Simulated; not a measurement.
# Magnetic state of FeCo (Wairauite) from several starts

Does FeCo (Wairauite) prefer parallel or opposed moments?

Calculated with an electronic-structure code; PBEsol; plane-wave spin-polarised DFT, collinear, default PAW files, self-consistent single point.

Most raw output is cut from this account.

### Step 1. Set-up

The structure is cubic, space group Pm-3m (No. 221). The conventional cell has a = 2.857 Å, b = 2.857 Å, c = 2.857 Å, α = 90.00°, β = 90.00°, γ = 90.00°. Fe has 8 Co at 2.47 Å nearest. Nearest to Co lie 8 Fe at 2.47 Å. Farther neighbours are not listed.

### Step 2. Run 1 (ferro ++)

The first start has every moment pointing the same way.

input.yaml reads:

```yaml
crystal:
  lattice:
    - [2.857, 0.0, 0.0]
    - [0.0, 2.857, 0.0]
    - [0.0, 0.0, 2.857]
  atoms:
    - { symbol: Fe, position: [0.5, 0.5, 0.5], spin: 2.8 }
    - { symbol: Co, position: [0.0, 0.0, 0.0], spin: 2.0 }
magnetization:
  spin_polarized: true
kpoints:
  mp_grid: { grid: [16, 16, 16] }
hamiltonian:
  xc: pbesol
scf:
  occupations: { method: fermi_dirac, width: 0.1 }
checkpoint:
  write: ground.run
  compress: false
  write_wavefunctions: false
  write_every: 100000
```

The run is started by

```sh
> dft run input.yaml --threads 2 --pin off --max-ram 5120MiB --backend cpu --events-out ev --progress --plain --runs-dir out
```

Elapsed: 8.3 s, on 2 threads of Arm Neoverse V1, shared host; peak memory 0.43 GiB.

Site moment by atom:

```csv
atom,site moment (μB)
Fe1,2.79
Co2,1.82
```

The run ends ferromagnetic, with moments up to 2.79 μB.

### Step 3. Start 2: antiferro q=(0,1/2,1/2) +−+−

Wavevectors q are in fractions of the reciprocal vectors of the first cell as typed.

Now an order with opposed moments, at the same cutoff and smearing.

This order needs a doubled cell of 4 atoms.

input.yaml, the sections that differ from step 2:

```yaml
crystal:
  lattice:
    - [2.857, 0.0, 0.0]
    - [0.0, 5.714, 0.0]
    - [0.0, 2.857, 2.857]
  atoms:
    - { symbol: Fe, position: [0.5, 0.0, 0.5], spin: 2.8 }
    - { symbol: Fe, position: [0.5, 0.5, 0.5], spin: -2.8 }
    - { symbol: Co, position: [0.0, 0.0, 0.0], spin: 2.0 }
    - { symbol: Co, position: [0.0, 0.5, 0.0], spin: -2.0 }
kpoints:
  mp_grid: { grid: [16, 8, 16] }
# magnetization, hamiltonian, scf, checkpoint: as in step 2
```

Wall time 100 s (2 threads); peak memory 1.5 GiB; 3.2 min of CPU time.

Site moment by atom:

```csv
atom,site moment (μB)
Fe1,2.69
Fe2,-2.69
Co3,0.64
Co4,-0.64
```

The run ends antiferromagnetic, with moments up to 2.69 μB, 267 meV an atom above the first run in free energy.

### Step 4. Run 3 (antiferro q=(0,0,1/2) +−+−)

The density is converged from the given moments; the state reached depends on that start.

This order needs a doubled cell of 4 atoms.

This run holds the same structure in another cell (b 5.714 → 2.857 Å, c 4.040 → 5.714 Å, α 45.0 → 90.0°).

input.yaml, the sections that differ from step 3:

```yaml
crystal:
  lattice:
    - [2.857, 0.0, 0.0]
    - [0.0, 2.857, 0.0]
    - [0.0, 0.0, 5.714]
  atoms:
    - { symbol: Fe, position: [0.5, 0.5, 0.25], spin: 2.8 }
    - { symbol: Fe, position: [0.5, 0.5, 0.75], spin: -2.8 }
    - { symbol: Co, position: [0.0, 0.0, 0.0], spin: 2.0 }
    - { symbol: Co, position: [0.0, 0.0, 0.5], spin: -2.0 }
kpoints:
  mp_grid: { grid: [16, 16, 8] }
# magnetization, hamiltonian, scf, checkpoint: as in step 3
```

Run time: 55 s. Hardware: 2 threads; peak memory 0.81 GiB.

Site moment by atom:

```csv
atom,site moment (μB)
Fe1,2.80
Fe2,-2.80
Co3,0.90
Co4,-0.90
```

The run ends antiferromagnetic, with moments up to 2.80 μB, 225 meV an atom above the first run in free energy.

### Step 5. Run 4 (ferri +−)

input.yaml, the sections that differ from step 4:

```yaml
crystal:
  lattice:
    - [2.857, 0.0, 0.0]
    - [0.0, 2.857, 0.0]
    - [0.0, 0.0, 2.857]
  atoms:
    - { symbol: Fe, position: [0.5, 0.5, 0.5], spin: 2.8 }
    - { symbol: Co, position: [0.0, 0.0, 0.0], spin: -2.0 }
kpoints:
  mp_grid: { grid: [16, 16, 16] }
# magnetization, hamiltonian, scf, checkpoint: as in step 4
```

It took 8.9 s on 2 threads; peak memory 0.44 GiB.

The run ends ferromagnetic, with moments up to 2.79 μB; some typed moments turned over.

### Step 6. Order 5, typed as antiferro q=(1/2,1/2,1/2) +−+−

The cell is doubled to 4 atoms to hold this order.

input.yaml, the sections that differ from step 5:

```yaml
crystal:
  lattice:
    - [5.714, 0.0, 0.0]
    - [2.857, 2.857, 0.0]
    - [2.857, 0.0, 2.857]
  atoms:
    - { symbol: Fe, position: [0.75, 0.5, 0.5], spin: 2.8 }
    - { symbol: Fe, position: [0.25, 0.5, 0.5], spin: -2.8 }
    - { symbol: Co, position: [0.0, 0.0, 0.0], spin: 2.0 }
    - { symbol: Co, position: [0.5, 0.0, 0.0], spin: -2.0 }
kpoints:
  mp_grid: { grid: [8, 16, 16] }
# magnetization, hamiltonian, scf, checkpoint: as in step 5
```

The job ended after 86 s (2 threads; peak memory 1.4 GiB; 2.8 min of CPU time).

The run ends antiferromagnetic, with moments up to 2.79 μB; some typed moments fell under 0.15 μB, 216 meV an atom above the first run in free energy.

### Step 7. The states side by side

Lowest of the starts tried; no proof of the ground state; «order kept» is no where a typed moment turned over or fell under 0.15 μB. Ranking, by row:

```csv
typed order,final state,order kept,energy over the lowest (meV an atom),energy (meV a magnetic atom),largest moment (μB),net moment (μB a cell),atoms
ferro ++,ferromagnetic,yes,0,0,2.793,4.52,2
ferri +-,ferromagnetic,no,0,0,2.793,4.52,2
"antiferro q=(1/2,1/2,1/2) +-+-",antiferromagnetic,no,215.9,215.9,2.793,0,4
"antiferro q=(0,0,1/2) +-+-",antiferromagnetic,yes,224.8,224.8,2.795,0,4
"antiferro q=(0,1/2,1/2) +-+-",antiferromagnetic,yes,267.4,267.4,2.687,0,4
```

### Step 8. Do the couplings give these energies?

Couplings from a run on the lowest state (constrained moments), the nearest shells, then any above a tenth of the largest J:

```csv
pair,distance (Å),mean J (meV),range within the shell (meV)
Co–Fe,2.47,38.8,0
Fe–Fe,2.86,-2.43,0
Co–Co,2.86,-1.04,0
Fe–Fe,4.04,-0.730,0
Co–Co,4.04,-0.366,0
Co–Fe,4.74,1.65,0
Fe–Fe,4.95,-4.22,0
Co–Co,4.95,-1.14,0
```

With E = −Σ J e·e over ordered pairs, summed pair by pair out to 8.08 Å, the orders cost (meV a magnetic atom):

```csv
typed order,self-consistent,from the couplings
ferro ++,0.0,0.0
"antiferro q=(0,0,1/2) +-+-",224.8,274.6
"antiferro q=(0,1/2,1/2) +-+-",267.4,311.6
```

### Step 9. What came out

```
lowest state found                : ferromagnetic (typed ferro ++)
largest site moment in that state : 2.79 μB
net moment a cell in that state   : 4.52 μB
next state                        : antiferromagnetic, 216 meV a magnetic atom higher
```

What this shows: Of the runs that finished, the ferromagnetic state from the start «ferro ++» lies lowest, with moments up to 2.79 μB, 216 meV a magnetic atom below the next, an antiferromagnetic state. 2 of 5 starts lost or turned typed moments, so their energies belong to the state reached, not the one typed. The couplings rank the orders as the self-consistent runs do; the largest miss is 49.8 meV, on an order at 225 meV.

What this leaves open: Only free energies at a smearing of 0.1 eV are compared; with states at the Fermi level the differences shift at zero width. Only 4 distinct collinear end states were compared; further patterns, canted and longer-period orders are not in the ranking. The cell is a database entry; whether it is the phase that this substance takes at low temperature was not checked, so the results belong to this structure alone.

[Logs and program files are shortened in this print: banners, set-up blocks, solver, clock and traceback lines can be left out without a mark of their own.]

[Logs are printed without paths, hosts, clocks, repeated set-up lines and the standing remarks that a program may print on its own settings, such as how far it seeks lower states.]

[Hosts, paths, dates, database ids (printed as entryN), source tags and the programs' standing remarks are cut or masked in the printed files.]

[Where a cell is said to come from a database of computed structures, the database is the Materials Project.]
